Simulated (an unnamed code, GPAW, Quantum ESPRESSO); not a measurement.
# Angle-resolved view of monolayer CdCl2, part 2 of 7

Aim: the bands that angle-resolved photoemission would see on monolayer CdCl2, and the vacuum level. Spin–orbit coupling is left out of the bands unless a step names it.

unnamed code, Quantum ESPRESSO 7.5 and GPAW 26.7.0; DFT, LDA, plane-wave PAW, default files, scalar-relativistic (the session's first sound run).

So far, gap on the k-mesh (eV): step 2 (the crystal that the slab is cut from) 2.71.

**3. Relaxation**

System of this step: CdCl2. The cell holds 3 atoms: 2 Cl and 1 Cd. Cell: a = 4.077 Å, b = 4.077 Å, c = 17.875 Å, α = 90.0°, β = 90.0°, γ = 90.0°. It derives from CdCl2. How the cell was made: sheets cut from a layered crystal; 1 sheet. Regions: L1, 1 atom (1 Cl); L2, 1 atom (1 Cd); L3, 1 atom (1 Cl). Vacuum lies along c.

Levels and vacuum steps follow bond lengths, so the atoms are relaxed first. A dispersion term is on. Its parameters are those fitted for PBE, a rough choice beside LDA, which binds strongly by itself.

File input.yaml:

```yaml
crystal:
  lattice:
    - [4.07707569, 0.0, 0.0]
    - [0.0, 4.07707569, 0.0]
    - [0.0, 0.0, 17.8748574511]
  atoms:
    - { symbol: Cl, position: [0.5, 0.0, 0.580416234] }
    - { symbol: Cd, position: [0.5, 0.5, 0.5] }
    - { symbol: Cl, position: [0.0, 0.5, 0.419583766] }
kpoints:
  mp_grid: { grid: [6, 6, 1] }
scf:
  occupations: { method: fermi_dirac, width: 0.02 }
  n_extra_bands: 8
hamiltonian:
  xc: lda
  pseudopotentials: { kind: paw }
  dispersion: d3bj
output:
  forces: true
  write_potential: true
  volumetric_format: []
relax:
  f_tol: 0.03
  max_steps: 45
  cell: { fix: [c, alpha, beta] }
```

Started as:

```
$ dft run input.yaml --threads 4 --pin off --max-ram 12288MiB --backend cpu --events-out ev --progress --plain --runs-dir out
```

Numbers of over 12 decimals in the logs are rounded to 6 here.

The program printed:

```text
Warning: the engine holds no damping parameters fitted to this dispersion correction and functional, so the run takes those fitted to pbe (hamiltonian.dispersion, under Limitations)
[...]
Crystal: 3 atoms, lattice volume = 297.126 Å³
Basis set: ecut = 420 eV, 5851 PW (Γ)
Bands: 25, of which v1, the nominal top of the filled ones, is band 17 counted from 1 (16 counted from 0)
Symmetry: 8 space group operations
[...]
k-points: 10 of 36
[...]
SCF iter   1: F=—  HF=-10209.077545 eV  |F-HF|=—  |Δ(HF+E_count)|=         —  Δρ=3.87e-3  dr2=4.38e-2  ethr=1.77e-3  ⟨swp⟩=9.6  Hψ=1479  notcnv=0
[...]
SCF iter   7: F=-10209.062792 eV  HF=-10209.062792 eV  |F-HF|=1.01e-9  |Δ(HF+E_count)|=   5.53e-9  Δρ=1.31e-6  dr2=3.34e-9  ethr=2.94e-10  ⟨swp⟩=9.0  Hψ=1377  notcnv=0
SCF 1 converged in 7 iterations: F = -10209.062792 eV  dr2 = 3.34e-9
[...]
relax step   1: F+E_penalty+E_count = -10209.06279235 eV  Δ(F+E_penalty+E_count) = +0.000e0 eV  max|allowed force component| = 4.440e-1 eV/Å  Δτ_max = 0.0000 Å  P = -1.016 GPa  Ω = 297.126 Å³  fix = [c, alpha, beta]  reactions: c -0.690 GPa  (7 SCF iters, dr2 threshold 1.00e-7 eV, accepted)
Crystal: 3 atoms, lattice volume = 284.434 Å³
Basis set: ecut = 420 eV, 5603 PW (Γ)
[...]
iter 1 solved again at ethr=1.09e-5 eV; its pass at ethr=3.10e-3 eV (dr2=3.70e-3 eV) is discarded
[...]
SCF iter   5: F=-10209.144340 eV  HF=-10209.144340 eV  |F-HF|=4.43e-8  |Δ(HF+E_count)|=   1.06e-6  Δρ=7.24e-6  dr2=1.18e-7  ethr=8.82e-10  ⟨swp⟩=8.0  Hψ=1654  notcnv=0
SCF 2 converged in 5 iterations: F = -10209.144340 eV  dr2 = 1.18e-7
relax step   2: F+E_penalty+E_count = -10209.14434006 eV  Δ(F+E_penalty+E_count) = -8.155e-2 eV  max|allowed force component| = 8.055e-2 eV/Å  Δτ_max = 0.0443 Å  P = -0.221 GPa  Ω = 284.434 Å³  energy of the carried Pulay correction = +2.388e-4 eV  fix = [c, alpha, beta]  reactions: c +0.124 GPa  (5 SCF iters, dr2 threshold 3.00e-7 eV, accepted)
Crystal: 3 atoms, lattice volume = 271.726 Å³
Basis set: ecut = 420 eV, 5371 PW (Γ)
[...]
SCF iter   5: F=-10209.175171 eV  HF=-10209.175171 eV  |F-HF|=2.55e-8  |Δ(HF+E_count)|=   7.52e-8  Δρ=1.35e-5  dr2=2.98e-7  ethr=8.82e-10  ⟨swp⟩=10.0  Hψ=1574  notcnv=0
SCF 3 converged in 5 iterations: F = -10209.175171 eV  dr2 = 2.98e-7
relax step   3: F+E_penalty+E_count = -10209.17517128 eV  Δ(F+E_penalty+E_count) = -3.083e-2 eV  max|allowed force component| = 1.654e-1 eV/Å  Δτ_max = 0.0396 Å  P = +0.007 GPa  Ω = 271.726 Å³  energy of the carried Pulay correction = +4.885e-4 eV  fix = [c, alpha, beta]  reactions: c +0.277 GPa  (5 SCF iters, dr2 threshold 3.00e-7 eV, accepted)
[...]
relax step   4: F+E_penalty+E_count = -10209.20265194 eV  Δ(F+E_penalty+E_count) = -2.748e-2 eV  max|allowed force component| = 2.119e-2 eV/Å  Δτ_max = 0.1273 Å  P = +0.025 GPa  Ω = 246.276 Å³  energy of the carried Pulay correction = +1.024e-3 eV  fix = [c, alpha, beta]  reactions: c -0.046 GPa  (6 SCF iters, dr2 threshold 3.00e-7 eV, accepted)
[...]
relax step   5: F+E_penalty+E_count = -10209.20369334 eV  Δ(F+E_penalty+E_count) = -1.041e-3 eV  max|allowed force component| = 9.476e-3 eV/Å  Δτ_max = 0.0234 Å  P = +0.003 GPa  Ω = 251.287 Å³  energy of the carried Pulay correction = +9.146e-4 eV  fix = [c, alpha, beta]  reactions: c +0.015 GPa  (6 SCF iters, dr2 threshold 9.19e-9 eV, accepted)
[...]
SCF iter   1: F=—  HF=-10209.202948 eV  |F-HF|=—  |Δ(HF+E_count)|=         —  Δρ=9.79e-5  dr2=3.43e-6  ethr=2.42e-6  ⟨swp⟩=3.5  Hψ=2129  notcnv=0
eigensolver tolerance schedule: the retry pair's looser diagonalisation over-reported the residual by 238.51 of it (diagonalisation noise at 0.23 of the residual, at the tolerance the schedule requests for it); recorded, not acted on — ethr = c·dr2/N_el stays at c = 1.0e-1
[...]
SCF iter   2: F=—  HF=-10209.202790 eV  |F-HF|=—  |Δ(HF+E_count)|=   1.58e-4  Δρ=4.51e-5  dr2=9.48e-7  ethr=1.01e-8  ⟨swp⟩=2.1  Hψ=412  notcnv=0
[...]
SCF iter   6: F=-10209.202790 eV  HF=-10209.202790 eV  |F-HF|=1.82e-12  |Δ(HF+E_count)|=  5.46e-11  Δρ=8.05e-8  dr2=7.53e-12  ethr=1.00e-12  ⟨swp⟩=9.2  Hψ=1249  notcnv=0
SCF 6 converged in 6 iterations: F = -10209.202790 eV  dr2 = 7.53e-12
relax step   6: F+E_penalty+E_count = -10209.20279011 eV  Δ(F+E_penalty+E_count) = +9.032e-4 eV  max|allowed force component| = 9.556e-3 eV/Å  Δτ_max = 0.0000 Å  P = +0.003 GPa  Ω = 251.287 Å³  fix = [c, alpha, beta]  reactions: c +0.016 GPa  stress off target by 3.45e-3 GPa on what of the cell is left free  SCF on the basis re-selected at this cell (its energy is not comparable with the rows above)  (6 SCF iters)
basis re-selected at this cell: Δ(F+E_penalty+E_count) = +9.032e-4 eV, ΔP = -0.000 GPa vs the last step (what re-selecting the basis moved, of the pressure what is left beyond the Pulay correction that the steps carried, after the strain that the cell walked since its last selection, with what the two solves' SCF thresholds leave and, on support functions, any second-order correction that the steps lacked; it is no measure of the basis error at this ecutwfc). The dense FFT grid was sized anew with the basis: this SCF ran on 27×27×120 points, the steps before it on 30×30×120, so part of this shift can come from that change (see relax.cell in the input reference). [rest of the remark cut]
WARN: The output density's exchange-correlation potential varies sharply where the density is thin. Do not read a vacuum level from v_tot or v_xc, or from such a field of the output density. On a cell that repeats whose density bears no net charge and no dipole along the vacuum's axis use v_es (v_loc + v_h of the components); under efield.dipole_correction with no amplitude use v_es + v_field, which holds any externa [...]
SCF converged after 6 iterations
Free energy (F): -10209.202790 eV
[...]
Internal energy: -10209.202790 eV  (E = F + TS)
E sigma→0 (E₀):  -10209.202790 eV
Fermi energy:    -2.676991 eV
[...]
--- Forces (eV/Å), atoms counted from 1 ---
  atom   1  Cl     0.00000000     0.00000000     0.00955631
  atom   2  Cd     0.00000000     0.00000000     0.00000000
  atom   3  Cl     0.00000000     0.00000000    -0.00955631
  max |Σ_I F_I| component: 0.00e0 eV/Å
--- Stress (GPa, compression-positive) ---
       -0.003451       0.000000       0.000000
        0.000000      -0.003451       0.000000
        0.000000       0.000000       0.015926
  P = ⅓ Tr σ = 0.0030 GPa (0.030 kbar)
--- Band table (eV; the first three rows and the last of 10) ---
  k-point 0: bands = [... 13 lower, -5.4751, -5.1351, -4.4827, -4.4827, -0.9047, 1.3876, 3.2058, 3.3144, ... 4 higher]
  k-point 1: bands = [... 13 lower, -5.3733, -5.1856, -4.8305, -4.4898, -0.4465, 2.0311, 3.2196, 3.4797, ... 4 higher]
  k-point 2: bands = [... 13 lower, -5.4746, -5.1468, -5.1401, -4.5252, 0.2305, 2.5157, 3.2885, 4.1174, ... 4 higher]
  k-point 9: bands = [... 13 lower, -5.8709, -5.8709, -5.6964, -5.6367, 1.5170, 1.8911, 1.8911, 4.7091, ... 4 higher]
--- Relaxed structure (5 steps of the walk, 5 accepted, 1 SCFs on fresh bases) ---
  F+E_penalty+E_count = -10209.20279011 eV   max|allowed force component| = 9.556e-3 eV/Å   (the final SCF, on the basis selected at the relaxed cell)
  cell:  # Å, volume = 251.2868 Å³
    - [3.749415, 0, 0]
    - [0, 3.749415, 0.0]
    - [0, 0.0, 17.8748574511]
  atoms:
    - { symbol: Cl, position: [0.5, 0, 0.585962] }
    - { symbol: Cd, position: [0.5, 0.5, 0.5] }
    - { symbol: Cl, position: [0, 0.5, 0.414038] }
```

Wall time 7.4 s (4 threads of Arm Neoverse V1, shared host); peak memory 0.5 GiB.

Step by step:

```
step  energy less that of the first step (eV)  largest force component (eV/Å)  pressure (GPa)  volume (Å³)
   1                                   0.0000                          0.4440           -1.02       297.13
   2                                  -0.0815                          0.0806           -0.22       284.43
   3                                  -0.1124                          0.1654            0.01       271.73
   4                                  -0.1399                          0.0212            0.03       246.28
   5                                  -0.1409                          0.0095            0.00       251.29
  6*                                  -0.1400                          0.0096            0.00       251.29
```

Relaxation steps marked * repeat the geometry before them on a plane-wave basis chosen anew for their cell, so energy and pressure can jump there.

Forces are held to the 8 operations that the run works with; a distortion that breaks them can't arise in this run.

```
cell as run  before  after  change
      a (Å)   4.077  3.749  -8.0 %
      b (Å)   4.077  3.749  -8.0 %
```

The atoms that moved most (Å, along periodic axes as changes of fractional coordinates times the final cell, across vacuum about the mean position):

```
atom     dx     dy      dz  length
 Cl1  0.000  0.000   0.099   0.099
 Cl3  0.000  0.000  -0.099   0.099
```

The relaxed structure:

```cif
data_structure
_symmetry_space_group_name_H-M 'P 1'
_symmetry_Int_Tables_number 1
_cell_length_a 3.7494
_cell_length_b 3.7494
_cell_length_c 17.8749
_cell_angle_alpha 90.000
_cell_angle_beta 90.000
_cell_angle_gamma 90.000
_cell_volume 251.29
loop_
_atom_site_label
_atom_site_type_symbol
_atom_site_fract_x
_atom_site_fract_y
_atom_site_fract_z
_atom_site_occupancy
Cl1 Cl 0.50000 0.00000 0.58596 1
Cd2 Cd 0.50000 0.50000 0.50000 1
Cl3 Cl 0.00000 0.50000 0.41404 1
```

This step gave:

| Property | Result |
| --- | --- |
| free energy | -10209.2028 eV |
| Fermi energy | -2.677 eV |
| pressure | 0.003008 GPa |
| gap on the k-mesh | 3.578 eV |
| ionisation potential, upper face | 7.951 eV |
| upper vacuum level less the lowest empty level (Kohn–Sham affinity) | 4.373 eV |
| ionisation potential, lower face | 7.951 eV |

The relaxation ends with a largest force component of 0.0096 eV/Å.

**4. Layer-resolved bands, DOS and potential**

The main run: bands along the zone's path, the projected DOS and the planar potential.

File input.yaml:

```yaml
crystal:
  lattice:
    - [3.7494152641, 0.0, 0.0]
    - [0.0, 3.7494152641, 0.0]
    - [0.0, 0.0, 17.8748574511]
  atoms:
    - { symbol: Cl, position: [0.5, 0.0, 0.5859622954] }
    - { symbol: Cd, position: [0.5, 0.5, 0.5] }
    - { symbol: Cl, position: [0.0, 0.5, 0.4140377046] }
kpoints:
  mp_grid: { grid: [8, 8, 1] }
scf:
  occupations: { method: fermi_dirac, width: 0.02 }
  n_extra_bands: 8
hamiltonian:
  xc: lda
  pseudopotentials: { kind: paw }
output:
  forces: true
  write_potential: true
  volumetric_format: []
  efg: { contact_densities: true }
  dos:
    projected: true
    de: 0.05
    e_range: [-30, 12]
    method: { smearing: { sigma: 0.12, scheme: gaussian } }
  eigenstates:
    kpoints:
      - [0.5, 0.5, 0.0]
      - [0.475, 0.475, 0.0]
      - [0.45, 0.45, 0.0]
      - [0.425, 0.425, 0.0]
      - [0.4, 0.4, 0.0]
      - [0.375, 0.375, 0.0]
      # [... 40 more points ...]
      - [0.5, 0.42857143, 0.0]
      - [0.5, 0.46428571, 0.0]
    e_range: [-8.0, 6.0]
    unfold:
      supercell_matrix: [[1, 0, 0], [0, 1, 0], [0, 0, 1]]
      layers:
        axis: 3
        edges: [0.19026, 0.435528, 0.466433, 0.533567, 0.564471, 0.80974]
```

The program printed:

```text
[...]
Crystal: 3 atoms, lattice volume = 251.287 Å³
Basis set: ecut = 420 eV, 4867 PW (Γ)
Bands: 25, of which v1, the nominal top of the filled ones, is band 17 counted from 1 (16 counted from 0)
Symmetry: 8 space group operations
[...]
k-points: 15 of 64
[...]
SCF iter   1: F=—  HF=-10208.757057 eV  |F-HF|=—  |Δ(HF+E_count)|=         —  Δρ=4.30e-3  dr2=4.23e-2  ethr=1.77e-3  ⟨swp⟩=9.5  Hψ=2248  notcnv=0
[...]
SCF iter   7: F=-10208.743121 eV  HF=-10208.743121 eV  |F-HF|=9.46e-11  |Δ(HF+E_count)|=   4.50e-9  Δρ=5.40e-7  dr2=7.68e-10  ethr=2.94e-10  ⟨swp⟩=16.8  Hψ=2705  notcnv=0
SCF 1 converged in 7 iterations: F = -10208.743121 eV  dr2 = 7.68e-10
[...]
NSCF: frozen V_eff on 48 k-points
[...]
SCF converged after 7 iterations
Free energy (F): -10208.743121 eV
[...]
Internal energy: -10208.743121 eV  (E = F + TS)
E sigma→0 (E₀):  -10208.743121 eV
Fermi energy:    -2.674295 eV
[...]
--- Forces (eV/Å), atoms counted from 1 ---
  atom   1  Cl     0.00000000     0.00000000     0.06838493
  atom   2  Cd     0.00000000     0.00000000     0.00000000
  atom   3  Cl    -0.00000000     0.00000000    -0.06838493
  max |Σ_I F_I| component: 1.39e-17 eV/Å
[...]
atom   1  Cl V_zz =   -12.639802   η = 0.4007   by run symmetry: allowed
            electrostatic potential = -1766.416761 V   contact ρ = 23906.630134 e/Å³
  atom   2  Cd V_zz =    -2.606550   η = 0.0000   by run symmetry: allowed
            electrostatic potential = -7693.254714 V   contact ρ = 1031700.470228 e/Å³
  atom   3  Cl V_zz =   -12.639802   η = 0.4007   by run symmetry: allowed
            electrostatic potential = -1766.416761 V   contact ρ = 23906.630134 e/Å³
--- Band table (eV; the first three rows and the last of 15) ---
  k-point 0: bands = [... 13 lower, -5.4754, -5.1353, -4.4829, -4.4829, -0.9048, 1.3875, 3.2057, 3.3142, ... 4 higher]
  k-point 1: bands = [... 13 lower, -5.4164, -5.1530, -4.7083, -4.4865, -0.6221, 1.7720, 3.2787, 3.3860, ... 4 higher]
  k-point 2: bands = [... 13 lower, -5.3257, -5.2654, -5.0183, -4.5030, -0.0766, 2.5963, 2.9199, 3.7637, ... 4 higher]
  k-point 14: bands = [... 13 lower, -5.8710, -5.8710, -5.6966, -5.6369, 1.5168, 1.8910, 1.8910, 4.7090, ... 4 higher]
```

Wall time 8.5 s (4 threads); peak memory 0.55 GiB; 32 s of CPU time.

Numbers from this step:

- free energy: -10208.7431 eV
- Fermi energy: -2.674 eV
- share of occupied states in no projected shell: 0.0085 of the occupied states in the window

A(k,E), total over k along the path and E. Zero: valence-band maximum.

Values in eV⁻¹, 12 rows by 16 columns, each cell a mean:
```
1.76 1.17 0.73 0.23 0.12 0.59 0.80 0.75 0.28 0.14 0.17 0.20 0.31 0.75 1.17 1.76
0.14 0.15 0.28 0.69 0.54 0.15 0.15 0.14 0.26 0.67 0.76 0.76 0.66 0.29 0.15 0.14
0.05 0.05 0.05 0.08 0.36 0.75 0.72 0.75 0.65 0.23 0.11 0.09 0.06 0.05 0.05 0.05
0.04 0.04 0.04 0.04 0.06 0.11 0.21 0.15 0.08 0.06 0.05 0.05 0.04 0.04 0.04 0.04
0.05 0.05 0.05 0.06 0.07 0.08 0.10 0.09 0.08 0.07 0.07 0.06 0.06 0.05 0.05 0.05
0.08 0.09 0.11 0.14 0.20 0.30 0.40 0.36 0.29 0.26 0.24 0.22 0.16 0.11 0.09 0.08
0.37 0.55 1.06 1.59 2.02 2.26 2.33 2.32 2.25 2.10 1.99 1.91 1.59 1.07 0.54 0.37
3.03 2.86 2.43 2.17 2.06 1.86 1.72 1.75 1.69 1.43 1.44 1.52 1.91 2.36 2.79 3.02
1.11 1.11 1.05 0.80 0.52 0.50 0.52 0.51 0.57 0.84 0.89 0.89 0.91 1.05 1.18 1.11
0.87 0.87 0.85 0.77 0.67 0.58 0.53 0.56 0.68 0.81 0.78 0.71 0.76 0.82 0.86 0.87
0.18 0.17 0.13 0.08 0.07 0.08 0.08 0.08 0.07 0.10 0.23 0.31 0.27 0.21 0.18 0.18
0.44 0.44 0.32 0.03 0.03 0.16 0.21 0.20 0.06 0.07 0.24 0.27 0.37 0.46 0.46 0.44
```
Columns: k along the path (Å⁻¹) from 0 to 2.86; rows upwards: E (eV) from -5.89 to 6.40.

A(k,E), top over k along the path and E. Zero: valence-band maximum.

Ten even steps from '_' (0.01 eV⁻¹) to '@' (1.27 eV⁻¹), each cell a mean:
```
====::..__________..::::..::::..____________________..::====
............__________......____________________............
____________....____________________............____________
______________......____________..::..______________________
__________________..............____________________________
______________________......________________________________
____________________________________________________________
____________________________________________________________
____________________________________________________________
____________________________________________________________
____________________............____________________________
__________....::==++**######**++--::::::::......____________
....::==++**######**++++++++**%%@@@@@@@@@@@@%%##==--::::....
@@@@%%##**++++++++**********++++==++++******##%%%%####%%@@@@
================--::..........::::::..........::++##**++====
----------::....________________....::----------::::--====--
..............::::::::::::::::....____________________......
::::::::::::....__________________....____________......::::
____________________________________________________________
____________________________________________________________
____________________________________________________________
____________________________________________________________
```
Columns: k along the path (Å⁻¹) from 0 to 2.86; rows upwards: E (eV) from -5.89 to 6.40.

A(k,E), middle over k along the path and E. Zero: valence-band maximum.

Values in eV⁻¹, 12 rows by 16 columns, each cell a mean:
```
0.54 0.37 0.23 0.07 0.02 0.07 0.09 0.08 0.04 0.04 0.06 0.07 0.10 0.24 0.37 0.54
0.04 0.05 0.09 0.19 0.13 0.03 0.02 0.02 0.06 0.18 0.22 0.23 0.20 0.09 0.05 0.04
0.01 0.01 0.01 0.02 0.09 0.17 0.16 0.17 0.16 0.06 0.03 0.03 0.02 0.01 0.01 0.01
0.01 0.01 0.01 0.01 0.01 0.02 0.04 0.03 0.02 0.01 0.01 0.01 0.01 0.01 0.01 0.01
0.01 0.01 0.01 0.01 0.01 0.01 0.01 0.01 0.01 0.01 0.01 0.01 0.01 0.01 0.01 0.01
0.01 0.02 0.02 0.02 0.02 0.03 0.04 0.04 0.03 0.03 0.02 0.02 0.02 0.02 0.02 0.01
0.05 0.07 0.12 0.17 0.21 0.24 0.25 0.25 0.24 0.22 0.21 0.20 0.17 0.11 0.07 0.05
0.44 0.41 0.34 0.30 0.27 0.23 0.19 0.21 0.22 0.19 0.20 0.22 0.27 0.34 0.40 0.44
0.14 0.14 0.15 0.12 0.09 0.10 0.11 0.11 0.10 0.14 0.15 0.15 0.16 0.17 0.16 0.14
0.24 0.23 0.21 0.18 0.15 0.14 0.13 0.13 0.15 0.17 0.16 0.15 0.16 0.19 0.23 0.24
0.07 0.06 0.05 0.02 0.01 0.03 0.03 0.03 0.02 0.02 0.06 0.08 0.08 0.07 0.07 0.07
0.31 0.32 0.23 0.01 0.00 0.13 0.18 0.17 0.03 0.03 0.17 0.19 0.27 0.33 0.33 0.31
```
Columns: k along the path (Å⁻¹) from 0 to 2.86; rows upwards: E (eV) from -5.89 to 6.40.

[end of part 2 of 7]

[Logs are printed without paths, hosts, clocks, repeated set-up lines and the standing remarks that a program may print on its own settings, such as how far it seeks lower states.]

[Hosts, paths, dates, database ids (printed as entryN), source tags and the programs' standing remarks are cut or masked in the printed files.]

[Maps of the electrostatic potential energy from the unnamed code leave out the sawtooth potential of an applied field or a dipole correction, so their vacuum need not be flat; work functions include it.]
